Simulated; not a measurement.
## Zn_Sr (+1) in a 54-atom cell of SrCl2 (Fm-3m)

One charge state (+1) of a substitutional impurity in SrCl2 (Fm-3m), run in a cell of 54 host atoms with 1 Sr taken out and 1 Zn put in.

Calculated with an electronic-structure code; plane-wave PAW DFT, PBEsol; relaxation and single points of a defect supercell at fixed charge in a uniform background.

## 1. The starting structure

The cell holds 54 atoms: 17 Sr, 36 Cl and 1 Zn. Cell: a = 9.769 Å, b = 14.653 Å, c = 14.653 Å, α = 60.0°, β = 60.0°, γ = 60.0°. It derives from SrCl2 (space group Fm-3m). Nearest the centre at fractional (0.500, 0.333, 0.667): Zn43 at 0.00 Å, Cl8 at 2.99 Å, Cl42 at 2.99 Å, Cl5 at 2.99 Å, Cl32 at 2.99 Å, Cl36 at 2.99 Å, Cl18 at 2.99 Å, Cl14 at 2.99 Å. The cell carries charge +1.

The host's dielectric constants go in as inputs: 3.02 for the electrons alone, 7.80 with the ions, from a response run on this crystal (DFPT, PBEsol) at that run's own cell.

The cell's shortest repeat is 9.8 Å.

Spin is on, and the cell's moment is fixed at 1 μB.

## 2. Relaxing the atoms, PBEsol

Random displacements of about 0.05 Å break the site symmetry at the start, so that the relaxation can reach a distorted minimum if there is one. Forces are taken at one point at (¼, ¼, ¼). The cell holds 1 electron fewer than the neutral one, with a uniform background that keeps it neutral on the whole. The electron count is odd, so at least one spin is unpaired; this run locks the moment at 1 μB.

Contents of qp1_M1.relax/input.yaml:

```yaml
crystal:
  lattice:
    - [0.0, 6.90765922, 6.90765922]
    - [10.36148883, 0.0, 10.36148883]
    - [10.36148883, 10.36148883, 0.0]
  atoms:
    - { symbol: Sr, position: [0.0, 0.0, 0.0] }
    - { symbol: Cl, position: [0.375, 0.25, 0.25] }
    - { symbol: Cl, position: [0.125, 0.08333333, 0.08333333] }
    - { symbol: Sr, position: [0.0, 0.0, 0.33333333] }
    - { symbol: Cl, position: [0.375, 0.25, 0.58333333] }
    - { symbol: Cl, position: [0.125, 0.08333333, 0.41666667] }
    - { symbol: Sr, position: [0.0, 0.0, 0.66666667] }
    - { symbol: Cl, position: [0.375, 0.25, 0.91666667] }
    - { symbol: Cl, position: [0.125, 0.08333333, 0.75] }
    - { symbol: Sr, position: [0.0, 0.33333333, 0.0] }
    - { symbol: Cl, position: [0.375, 0.58333333, 0.25] }
    - { symbol: Cl, position: [0.125, 0.41666667, 0.08333333] }
    - { symbol: Sr, position: [0.0, 0.33333333, 0.33333333] }
    - { symbol: Cl, position: [0.375, 0.58333333, 0.58333333] }
    - { symbol: Cl, position: [0.125, 0.41666667, 0.41666667] }
    - { symbol: Sr, position: [0.0, 0.33333333, 0.66666667] }
    - { symbol: Cl, position: [0.375, 0.58333333, 0.91666667] }
    - { symbol: Cl, position: [0.125, 0.41666667, 0.75] }
    - { symbol: Sr, position: [0.0, 0.66666667, 0.0] }
    - { symbol: Cl, position: [0.375, 0.91666667, 0.25] }
    - { symbol: Cl, position: [0.125, 0.75, 0.08333333] }
    - { symbol: Sr, position: [0.0, 0.66666667, 0.33333333] }
    - { symbol: Cl, position: [0.375, 0.91666667, 0.58333333] }
    - { symbol: Cl, position: [0.125, 0.75, 0.41666667] }
    - { symbol: Sr, position: [0.0, 0.66666667, 0.66666667] }
    - { symbol: Cl, position: [0.375, 0.91666667, 0.91666667] }
    - { symbol: Cl, position: [0.125, 0.75, 0.75] }
    - { symbol: Sr, position: [0.5, 0.0, 0.0] }
    - { symbol: Cl, position: [0.875, 0.25, 0.25] }
    - { symbol: Cl, position: [0.625, 0.08333333, 0.08333333] }
    - { symbol: Sr, position: [0.5, 0.0, 0.33333333] }
    - { symbol: Cl, position: [0.875, 0.25, 0.58333333] }
    - { symbol: Cl, position: [0.625, 0.08333333, 0.41666667] }
    - { symbol: Sr, position: [0.5, 0.0, 0.66666667] }
    - { symbol: Cl, position: [0.875, 0.25, 0.91666667] }
    - { symbol: Cl, position: [0.625, 0.08333333, 0.75] }
    - { symbol: Sr, position: [0.5, 0.33333333, 0.0] }
    - { symbol: Cl, position: [0.875, 0.58333333, 0.25] }
    - { symbol: Cl, position: [0.625, 0.41666667, 0.08333333] }
    - { symbol: Sr, position: [0.5, 0.33333333, 0.33333333] }
    - { symbol: Cl, position: [0.875, 0.58333333, 0.58333333] }
    - { symbol: Cl, position: [0.625, 0.41666667, 0.41666667] }
    - { symbol: Zn, position: [0.5, 0.33333333, 0.66666667] }
    - { symbol: Cl, position: [0.875, 0.58333333, 0.91666667] }
    - { symbol: Cl, position: [0.625, 0.41666667, 0.75] }
    - { symbol: Sr, position: [0.5, 0.66666667, 0.0] }
    - { symbol: Cl, position: [0.875, 0.91666667, 0.25] }
    - { symbol: Cl, position: [0.625, 0.75, 0.08333333] }
    - { symbol: Sr, position: [0.5, 0.66666667, 0.33333333] }
    - { symbol: Cl, position: [0.875, 0.91666667, 0.58333333] }
    - { symbol: Cl, position: [0.625, 0.75, 0.41666667] }
    - { symbol: Sr, position: [0.5, 0.66666667, 0.66666667] }
    - { symbol: Cl, position: [0.875, 0.91666667, 0.91666667] }
    - { symbol: Cl, position: [0.625, 0.75, 0.75] }
  host:
    repeats: [2, 3, 3]
    atoms:
      - { symbol: Sr, position: [0.0, 0.0, 0.0] }
      - { symbol: Cl, position: [0.75, 0.75, 0.75] }
      - { symbol: Cl, position: [0.25, 0.25, 0.25] }
total_charge: 1
basis:
  ecutwfc: 420
  xc_grid: 2
hamiltonian:
  xc: pbesol
kpoints:
  mp_grid: { grid: [1, 1, 1], shift: [0.25, 0.25, 0.25] }
magnetization:
  spin_polarized: true
  initial_magnetization: 1
  spin_locking: { lock_magnetization: hard }
scf:
  occupations: { method: fixed }
  max_iter: 60
output:
  forces: true
  charged_corrections:
    epsilon: 3.02
    static_epsilon: 7.8
    defect_position: [0.5, 0.333333, 0.666667]
relax:
  f_tol: 0.02
  max_steps: 80
  random_displacement: { amplitude: 0.05, seed: 5459 }
checkpoint:
  write: "../qp1_M1.relax.run"
  compress: false
  write_wavefunctions: true
  write_every: 100000
```

Started as:

```console
$ dft run input.yaml --threads 4 --pin off --max-ram 7536MiB --backend cpu --events-out ev --progress --plain --runs-dir out
```

Numbers of over 12 decimals in the logs are rounded to 6 here.

The log of the run:

```text
[... repeated set-up lines and file paths are left out, and long positions are rounded to six places ...]
Engine: dft, aarch64-unknown-linux-gnu
Pseudopotentials: kind: paw
Pseudopotential: Sr, paw, valence charge 10, recommended cutoff 420 eV (normal), Sr.paw
Pseudopotential: Cl, paw, valence charge 7, recommended cutoff 420 eV (normal), Cl.paw
Pseudopotential: Zn, paw, valence charge 12, recommended cutoff 420 eV (normal), Zn.paw
Functional definition: PBEsol
  exchange = pbesol_x
  correlation = pbesol_c
Crystal: 54 atoms, lattice volume = 1483.219 Å³
Basis set: ecut = 420 eV, 29085 PW (Γ), exchange–correlation on 144×200×200 points (8 copies of the dense FFT grid, shifted against one another)
Bands: 271, of which v1, the nominal top of the filled ones, is band 217 counted from 1 (216 counted from 0)
Symmetry: 1 space group operations
k-points: 1
Non-local potential: Sr, projectors of the file, l = 0: 3, l = 1: 2, l = 2: 2
Non-local potential: Cl, projectors of the file, l = 0: 2, l = 1: 2, l = 2: 2
Non-local potential: Zn, projectors of the file, l = 0: 2, l = 1: 2, l = 2: 3, l = 3: 1
PAW form: soft (Blöchl's): semilocal exchange-correlation on the pseudo side does not see the compensation charge
PAW frozen core: Sr, regenerated for the run's functional, and the local potential with it (the file was generated under x = pbe(κ = 0.804, μ = 0.219515), c = pbe(β = 0.066725))
PAW frozen core: Cl, regenerated for the run's functional, and the local potential with it (the file was generated under x = pbe(κ = 0.804, μ = 0.219515), c = pbe(β = 0.066725))
PAW frozen core: Zn, regenerated for the run's functional, and the local potential with it (the file was generated under x = pbe(κ = 0.804, μ = 0.219515), c = pbe(β = 0.066725))
PAW one-centre angular grid: Sr, 110 points (default); XC on 64 Gauss nodes
PAW one-centre angular grid: Cl, 110 points (default); XC on 64 Gauss nodes
PAW one-centre angular grid: Zn, 590 points (default); XC on 64 Gauss nodes
Initial density: superposition of atomic densities (chi_scale 0.1, normalization cell, long waves kept (reshape's long-wave potential 0.15 eV rms))
Starting moments: Σ|m| = 1 μB on 54 of 54 sites
Initial wavefunctions: pseudopotential atomic-orbital guess
Functional: x = pbesol(κ = 0.804, μ = 0.123457), c = pbesol(β = 0.046)
SCF iter   1: F=—  HF=-100994.637287 eV  |F-HF|=—  |Δ(HF+E_count)|=         —  Δρ=2.41e-2 (↑2.28e-2 ↓2.41e-2)  dr2=6.34e1  dr2_m=4.80e-2  M=1.000 μB ∫|m|=1.022 μB  β_m=0.30  ethr=3.10e-3  ⟨swp⟩=7.0  Hψ=2030  notcnv=0  defer=104
preconditioner: auto → Resta (q_TF=auto, 2.222 Å⁻¹)  ε∞=3.0  [insulator: Δε(μ)=0.172 eV  Ē_g=13.489 eV  n_scr=280 (ndim 8)  ℏωp=19.3 eV  f_vac=0.014  ε∞_Penn≈3.0]
spin=Collinear: Resta preconditioning applied to the charge; magnetization (m = ρ↑ − ρ↓) channel mixes plain (no charge-response kernel on spin).
SCF iter   2: F=—  HF=-100979.444245 eV  |F-HF|=—  |Δ(HF+E_count)|=    1.52e1  Δρ=1.43e-2 (↑1.35e-2 ↓1.43e-2)  dr2=2.46e1  dr2_m=1.51e-2  M=1.000 μB ∫|m|=1.031 μB  β_m=0.52  ethr=3.10e-3  ⟨swp⟩=3.0  Hψ=956  notcnv=0  defer=105
SCF iter   3: F=—  HF=-100969.974062 eV  |F-HF|=—  |Δ(HF+E_count)|=    9.47e0  Δρ=7.40e-3 (↑3.96e-3 ↓7.40e-3)  dr2=3.80e0  dr2_m=9.95e-2  M=1.000 μB ∫|m|=1.132 μB  β_m=0.53  ethr=3.10e-3  ⟨swp⟩=4.0  Hψ=1451  notcnv=0  defer=102
SCF iter   4: F=—  HF=-100969.550433 eV  |F-HF|=—  |Δ(HF+E_count)|=   4.24e-1  Δρ=3.46e-3 (↑2.44e-3 ↓3.46e-3)  dr2=8.66e-1  dr2_m=1.84e-2  M=1.000 μB ∫|m|=1.098 μB  β_m=0.61  ethr=8.77e-4  ⟨swp⟩=3.0  Hψ=825  notcnv=0  defer=105
SCF iter   5: F=—  HF=-100969.520202 eV  |F-HF|=—  |Δ(HF+E_count)|=   3.02e-2  Δρ=1.93e-3 (↑1.32e-3 ↓1.93e-3)  dr2=2.35e-1  dr2_m=5.52e-3  M=1.000 μB ∫|m|=1.077 μB  β_m=0.61  ethr=2.00e-4  ⟨swp⟩=3.0  Hψ=747  notcnv=0  defer=105
SCF iter   6: F=—  HF=-100969.522642 eV  |F-HF|=—  |Δ(HF+E_count)|=   2.44e-3  Δρ=9.26e-4 (↑4.10e-4 ↓9.26e-4)  dr2=5.25e-2  dr2_m=2.33e-3  M=1.000 μB ∫|m|=1.076 μB  β_m=0.67  ethr=5.42e-5  ⟨swp⟩=3.0  Hψ=743  notcnv=0  defer=105
SCF iter   7: F=—  HF=-100969.538706 eV  |F-HF|=—  |Δ(HF+E_count)|=   1.61e-2  Δρ=3.68e-4 (↑2.55e-4 ↓3.68e-4)  dr2=7.50e-3  dr2_m=3.45e-4  M=1.000 μB ∫|m|=1.074 μB  β_m=0.70  ethr=1.21e-5  ⟨swp⟩=3.5  Hψ=748  notcnv=0  defer=105
SCF iter   8: F=—  HF=-100969.545522 eV  |F-HF|=—  |Δ(HF+E_count)|=   6.82e-3  Δρ=1.59e-4 (↑1.20e-4 ↓1.59e-4)  dr2=1.43e-3  dr2_m=5.38e-5  M=1.000 μB ∫|m|=1.074 μB  β_m=0.74  ethr=1.73e-6  ⟨swp⟩=2.5  Hψ=742  notcnv=0  defer=105
SCF iter   9: F=—  HF=-100969.548171 eV  |F-HF|=—  |Δ(HF+E_count)|=   2.65e-3  Δρ=6.67e-5 (↑3.56e-5 ↓6.67e-5)  dr2=1.95e-4  dr2_m=8.63e-6  M=1.000 μB ∫|m|=1.074 μB  β_m=0.72  ethr=3.30e-7  ⟨swp⟩=3.5  Hψ=751  notcnv=0  defer=105
SCF iter  10: F=—  HF=-100969.548351 eV  |F-HF|=—  |Δ(HF+E_count)|=   1.80e-4  Δρ=2.58e-5 (↑1.66e-5 ↓2.58e-5)  dr2=3.70e-5  dr2_m=1.37e-6  M=1.000 μB ∫|m|=1.074 μB  β_m=0.74  ethr=4.51e-8  ⟨swp⟩=2.0  Hψ=674  notcnv=0  defer=105
SCF iter  11: F=—  HF=-100969.548429 eV  |F-HF|=—  |Δ(HF+E_count)|=   7.83e-5  Δρ=9.89e-6 (↑5.49e-6 ↓9.89e-6)  dr2=4.92e-6  dr2_m=2.78e-7  M=1.000 μB ∫|m|=1.074 μB  β_m=0.82  ethr=2.31e-9  ⟨swp⟩=4.0  Hψ=1555  notcnv=0
SCF iter  12: F=—  HF=-100969.548443 eV  |F-HF|=—  |Δ(HF+E_count)|=   1.34e-5  Δρ=7.02e-6 (↑2.77e-6 ↓7.02e-6)  dr2=2.94e-6  dr2_m=1.19e-7  M=1.000 μB ∫|m|=1.074 μB  β_m=0.72  ethr=1.14e-9  ⟨swp⟩=3.0  Hψ=1200  notcnv=0
SCF iter  13: F=-100969.548444 eV  HF=-100969.548444 eV  |F-HF|=4.90e-8  |Δ(HF+E_count)|=   1.16e-6  Δρ=2.44e-6 (↑1.23e-6 ↓2.44e-6)  dr2=3.22e-7  dr2_m=1.77e-8  M=1.000 μB ∫|m|=1.074 μB  ethr=6.80e-10  ⟨swp⟩=3.0  Hψ=1174  notcnv=0
SCF 1 converged in 13 iterations: F = -100969.548444 eV  dr2 = 3.22e-7
  greatest PAW one-centre occupation: 0.989 electrons in one spin orbital (limit 2), on the Zn atom at site 42 (counted from 0), in its partial waves of l = 2
relax step   1: F+E_penalty+E_count = -100969.54844375 eV  Δ(F+E_penalty+E_count) = +0.000e0 eV  max|allowed force component| = 4.912e-1 eV/Å  Δτ_max = 0.0000 Å  (13 SCF iters, dr2 threshold 1.00e-5 eV, accepted)
[... the SCF cycles and remarks between the steps are left out from here to the last step ...]
relax step   2: F+E_penalty+E_count = -100970.23912167 eV  Δ(F+E_penalty+E_count) = -6.907e-1 eV  max|allowed force component| = 1.622e-1 eV/Å  Δτ_max = 0.1933 Å  (11 SCF iters, dr2 threshold 1.51e-5 eV, accepted)
relax step   3: F+E_penalty+E_count = -100970.29928931 eV  Δ(F+E_penalty+E_count) = -6.017e-2 eV  max|allowed force component| = 7.366e-2 eV/Å  Δτ_max = 0.0788 Å  (34 SCF iters, dr2 threshold 1.64e-6 eV, accepted)
[...]
relax step  16: F+E_penalty+E_count = -100971.22272161 eV  Δ(F+E_penalty+E_count) = +2.611e-4 eV  max|allowed force component| = 5.220e-2 eV/Å  Δτ_max = 0.1000 Å  (9 SCF iters, rejected (line search))
relax step  17: F+E_penalty+E_count = -100971.22522448 eV  Δ(F+E_penalty+E_count) = -2.242e-3 eV  max|allowed force component| = 1.642e-2 eV/Å  Δτ_max = 0.0494 Å  (9 SCF iters, accepted)
relax step  18: F+E_penalty+E_count = -100971.22618964 eV  Δ(F+E_penalty+E_count) = -9.652e-4 eV  max|allowed force component| = 1.273e-2 eV/Å  Δτ_max = 0.0493 Å  (9 SCF iters, accepted)
relax step  19: F+E_penalty+E_count = -100971.22670746 eV  Δ(F+E_penalty+E_count) = -5.178e-4 eV  max|allowed force component| = 1.866e-2 eV/Å  Δτ_max = 0.0672 Å  (9 SCF iters, accepted)
SCF iter   1: F=—  HF=-100971.226809 eV  |F-HF|=—  |Δ(HF+E_count)|=         —  Δρ=1.53e-4 (↑8.22e-5 ↓1.53e-4)  dr2=6.84e-4  dr2_m=7.67e-5  M=1.000 μB ∫|m|=1.071 μB  β_m=0.30  ethr=1.69e-6  ⟨swp⟩=5.0  Hψ=1049  notcnv=0  defer=105
SCF iter   2: F=—  HF=-100971.226669 eV  |F-HF|=—  |Δ(HF+E_count)|=   1.40e-4  Δρ=1.04e-4 (↑5.52e-5 ↓1.04e-4)  dr2=2.34e-4  dr2_m=4.00e-5  M=1.000 μB ∫|m|=1.071 μB  β_m=0.52  ethr=1.58e-7  ⟨swp⟩=2.0  Hψ=688  notcnv=0  defer=105
SCF iter   3: F=—  HF=-100971.226637 eV  |F-HF|=—  |Δ(HF+E_count)|=   3.24e-5  Δρ=2.55e-5 (↑1.48e-5 ↓2.55e-5)  dr2=9.27e-6  dr2_m=3.42e-6  M=1.000 μB ∫|m|=1.072 μB  β_m=0.59  ethr=5.41e-8  ⟨swp⟩=2.0  Hψ=847  notcnv=0  defer=96
SCF iter   4: F=—  HF=-100971.227009 eV  |F-HF|=—  |Δ(HF+E_count)|=   3.73e-4  Δρ=6.76e-6 (↑5.28e-6 ↓6.76e-6)  dr2=9.56e-7  dr2_m=2.73e-7  M=1.000 μB ∫|m|=1.072 μB  β_m=0.70  ethr=2.14e-9  ⟨swp⟩=2.5  Hψ=874  notcnv=0  defer=94
SCF iter   5: F=—  HF=-100971.227010 eV  |F-HF|=—  |Δ(HF+E_count)|=   5.13e-7  Δρ=1.33e-6 (↑1.33e-6 ↓1.30e-6)  dr2=1.01e-7  dr2_m=5.22e-9  M=1.000 μB ∫|m|=1.072 μB  β_m=0.71  ethr=2.21e-10  ⟨swp⟩=2.5  Hψ=874  notcnv=0  defer=94
iter 6 did not close the SCF: its close was put off for a magnetic moment that had not settled (scf_convergence_deferred on its scf_iter line)
SCF iter   6: F=-100971.227010 eV  HF=-100971.227010 eV  |F-HF|=5.20e-9  |Δ(HF+E_count)|=   2.44e-8  Δρ=5.59e-7 (↑4.96e-7 ↓5.59e-7)  dr2=1.47e-8  dr2_m=7.44e-10  M=1.000 μB ∫|m|=1.072 μB  β_m=0.78  ethr=2.31e-11  ⟨swp⟩=4.0  Hψ=1527  notcnv=0
SCF iter   7: F=-100971.227010 eV  HF=-100971.227010 eV  |F-HF|=6.11e-9  |Δ(HF+E_count)|=   1.27e-8  Δρ=3.57e-7 (↑3.45e-7 ↓3.57e-7)  dr2=5.09e-9  dr2_m=3.37e-11  M=1.000 μB ∫|m|=1.072 μB  ethr=3.39e-12  ⟨swp⟩=1.0  Hψ=1397  notcnv=0
SCF 20 converged in 7 iterations: F = -100971.227010 eV  dr2 = 5.09e-9
relax step  20: F+E_penalty+E_count = -100971.22700989 eV  Δ(F+E_penalty+E_count) = -3.024e-4 eV  max|allowed force component| = 6.230e-3 eV/Å  Δτ_max = 0.0090 Å  (7 SCF iters, accepted)
NSCF: frozen V_eff on 1 k-points
the band table was solved once a step of the walk had ended and its energy, with any forces and stress, was formed, with the checks that follow a solve (2863 applications of the Hamiltonian). They found nothing against the state; [...]
SCF converged after 7 iterations
Stability checked in part: among states of this total moment the steps that led to this state did not find it unstable. No probe was made; neither looks for a lower state of another moment (fixed_total_moment; see scf.lower_state_search)
Magnetization: 1.0000 μB (217.0000 up, 216.0000 down)
Absolute magnetization: 1.0708 μB (∫|ρ↑−ρ↓|, with the PAW one-centre terms)
Spin contamination: 0.0016 ħ² per cell (⟨S²⟩ above its minimum at these occupations)
Per-site moments (μB) at R_I (Å): [(0.000699237, 1.210704), (8.81439823487998e-5, 1.189160), (2.061579596114422e-5, 1.217824), [... 51 left out ...]
Free energy (F): -100971.227010 eV
Harris-Foulkes:  -100971.227010 eV  (|F-HF|=6.11e-9)
Internal energy: -100971.227010 eV  (E = F + TS)
E sigma→0 (E₀):  -100971.227010 eV
Fermi energy:    3.257993 (↑ 3.257993, ↓ 3.184509) eV
--- Per-component energies (eV) ---
  E_band       = -2509.574024
  E_kinetic    = 10091.794803
  E_local      = -22883.110384  (includes V_loc(G=0)·N_el)
  E_nonlocal   = 5116.107475
  E_hartree    = 6678.663371
  E_xc         = -6874.328231
  E_vxc        = -7175.080488  (∫ρ·V_xc dr)
  E_paw        = -69857.830939  (= ΣΔE_a)
  E_vpaw       = -1016.618553  (= ΣTr[D̂ρ^β])
  E_aug_tail   = 0.002991  (compensation charges beyond the density's cutoff)
  E_ewald      = -23248.430912
  E_core_change = 5.904817  (= ΣΔE_core)
  E_smearing   = -0.000000  (= −TS)
  E_closure    = -0.000000  (closes the sum)
  E_deformation_potential = 11.669609  (in the stress; not in F)
  Σ components = -100971.227010   (vs F -100971.227010, Δ=0.00e0)
--- Forces (eV/Å), atoms counted from 1 ---
  atom   1  Sr     0.00191527     0.00282501    -0.00207113
  atom   2  Cl    -0.00001381    -0.00066062     0.00023642
  [... 2 atoms left out ...]
  atom   5  Cl     0.00536021     0.00488931     0.00289520
  [... 2 atoms left out ...]
  atom   8  Cl    -0.00097497     0.00125828    -0.00085058
  [... 5 atoms left out ...]
  atom  14  Cl    -0.00100372    -0.00041755    -0.00064398
  [... 3 atoms left out ...]
  atom  18  Cl    -0.00622186    -0.00439591     0.00321147
  [... 13 atoms left out ...]
  atom  32  Cl     0.00165321     0.00171381    -0.00219402
  [... 3 atoms left out ...]
  atom  36  Cl     0.00228881    -0.00216633     0.00083010
  [... 5 atoms left out ...]
  atom  42  Cl     0.00368840     0.00360631    -0.00622992
  atom  43  Zn    -0.00161034     0.00097174     0.00319164
  [... 1 atom left out ...]
  atom  45  Cl    -0.00021746    -0.00256474    -0.00160577
  [... 6 atoms left out ...]
  atom  52  Sr    -0.00190699    -0.00333211    -0.00300926
  [... 2 atoms left out ...]
  max |Σ_I F_I| component: 2.44e-5 eV/Å
--- Charged-cell corrections in eV (Makov–Payne, q = +1.000 e, ε = 7.800) ---
  F (periodic)     = -100971.227010  (uncorrected; the corrections below are reported, never added to it)
  E_corr1          = +0.226979  (monopole, q²α_M/2εL)
  F Makov-Payne    = -100971.000030  (F + E_corr1; no measured alignment; for a localised charge, not one spread in a band: unchecked)
  no potential alignment in this run, which stands beside a crystal: run the host's input off dft write-host-input, and read the two finished runs by dft place-levels (neither reads a slab, a wire or a sheet, whose cell leaves a vacuum)
--- Band table (eV) ---
  k-point 0 ↑: bands = ["-29.5355", "-29.5141", "-29.5106", "-29.5066", [... 263 left out ...] "10.5337", "10.5712", "10.6095", "10.6291"]
  k-point 0 ↓: bands = ["-29.5361", "-29.5141", "-29.5106", "-29.5061", [... 263 left out ...] "10.5370", "10.5751", "10.6139", "10.6336"]
--- Relaxed structure (20 steps of the walk, 18 accepted, 0 SCFs on fresh bases) ---
  F+E_penalty+E_count = -100971.22700989 eV   max|allowed force component| = 6.230e-3 eV/Å
  atoms:
    - { symbol: Sr, position: [0.002338, 0.002124, -0.003204] }
    - { symbol: Cl, position: [0.385922, 0.247670, 0.245134] }
    [... 2 atoms left out ...]
    - { symbol: Cl, position: [0.359114, 0.241666, 0.579211] }
    [... 2 atoms left out ...]
    - { symbol: Cl, position: [0.363326, 0.244254, 0.935741] }
    [... 5 atoms left out ...]
    - { symbol: Cl, position: [0.372571, 0.604295, 0.568294] }
    [... 3 atoms left out ...]
    - { symbol: Cl, position: [0.175427, 0.402381, 0.746860] }
    [... 13 atoms left out ...]
    - { symbol: Cl, position: [0.901737, 0.247578, 0.567016] }
    [... 3 atoms left out ...]
    - { symbol: Cl, position: [0.598043, 0.120387, 0.744694] }
    [... 5 atoms left out ...]
    - { symbol: Cl, position: [0.531106, 0.366379, 0.520616] }
    - { symbol: Zn, position: [0.462352, 0.313067, 0.725828] }
    [... 1 atom left out ...]
    - { symbol: Cl, position: [0.598232, 0.398894, 0.738824] }
    [... 6 atoms left out ...]
    - { symbol: Sr, position: [0.497152, 0.670208, 0.661413] }
    [... 2 atoms left out ...]
```

Elapsed: 27 min, on 4 threads of Arm Neoverse N1, shared host; peak memory 4.4 GiB.

Relaxation path:

```csv
step,energy less that of the first step (eV),largest force component (eV/Å)
1,0.0000,0.4912
2,-0.6907,0.1622
3,-0.7508,0.0737
4,-0.7660,0.1004
5,-0.8254,0.3695
6,-0.9247,0.4863
7,-1.1660,0.5228
8,-1.3689,0.4373
9,-1.4403,0.4023
10,-1.5270,0.2073
11,-1.6057,0.2084
12,-1.6489,0.2247
13,-1.6642,0.0826
14,-1.6525,0.2423
15,-1.6745,0.0367
16,-1.6743,0.0522
17,-1.6768,0.0164
18,-1.6777,0.0127
19,-1.6783,0.0187
20,-1.6786,0.0062
```

Relaxation steps 14, 16 were tried and not accepted.

The atoms that moved most (Å, from the sites as typed, ahead of the random displacement, the mean shift of all atoms taken out):

| atom | dx | dy | dz | length |
| --- | --- | --- | --- | --- |
| Cl42 | 0.554 | 0.430 | -1.166 | 1.361 |
| Zn43 | 0.401 | 0.355 | -0.466 | 0.710 |
| Cl45 | -0.302 | -0.299 | -0.365 | 0.560 |
| Cl36 | 0.327 | -0.239 | 0.201 | 0.453 |
| Cl18 | -0.183 | 0.318 | 0.204 | 0.419 |
| Cl5 | -0.131 | -0.151 | -0.192 | 0.277 |
| Cl14 | 0.059 | -0.171 | 0.204 | 0.273 |
| Cl38 | -0.002 | -0.020 | -0.260 | 0.261 |

The largest force component ends at 0.0062 eV/Å, within the tolerance of 0.02 eV/Å. The energy fell by 1.68 eV, counted from the randomly displaced start.

Neighbours of Zn43 at the end:

```csv
atom,distance (Å)
Cl18,2.353
Cl45,2.354
Cl36,2.377
Cl42,2.502
Cl8,2.512
Cl5,3.492
Cl14,3.569
Cl32,3.590
```

Among the atoms that came to bonding distance: Cl5–Cl42 2.64 Å (from 3.45).

[end of part 1 of 2]

[Logs are printed without paths, hosts, clocks, repeated set-up lines and the standing remarks that a program may print on its own settings, such as how far it seeks lower states.]

[Hosts, paths, dates, database ids (printed as entryN), source tags and the programs' standing remarks are cut or masked in the printed files.]

[A defect's name tells the site on which it was built; relaxed atoms can leave that site.]

[For some hosts the program warned that the k-mesh of the response run may be too coarse for force constants and the static dielectric constant; such warnings are not shown here.]
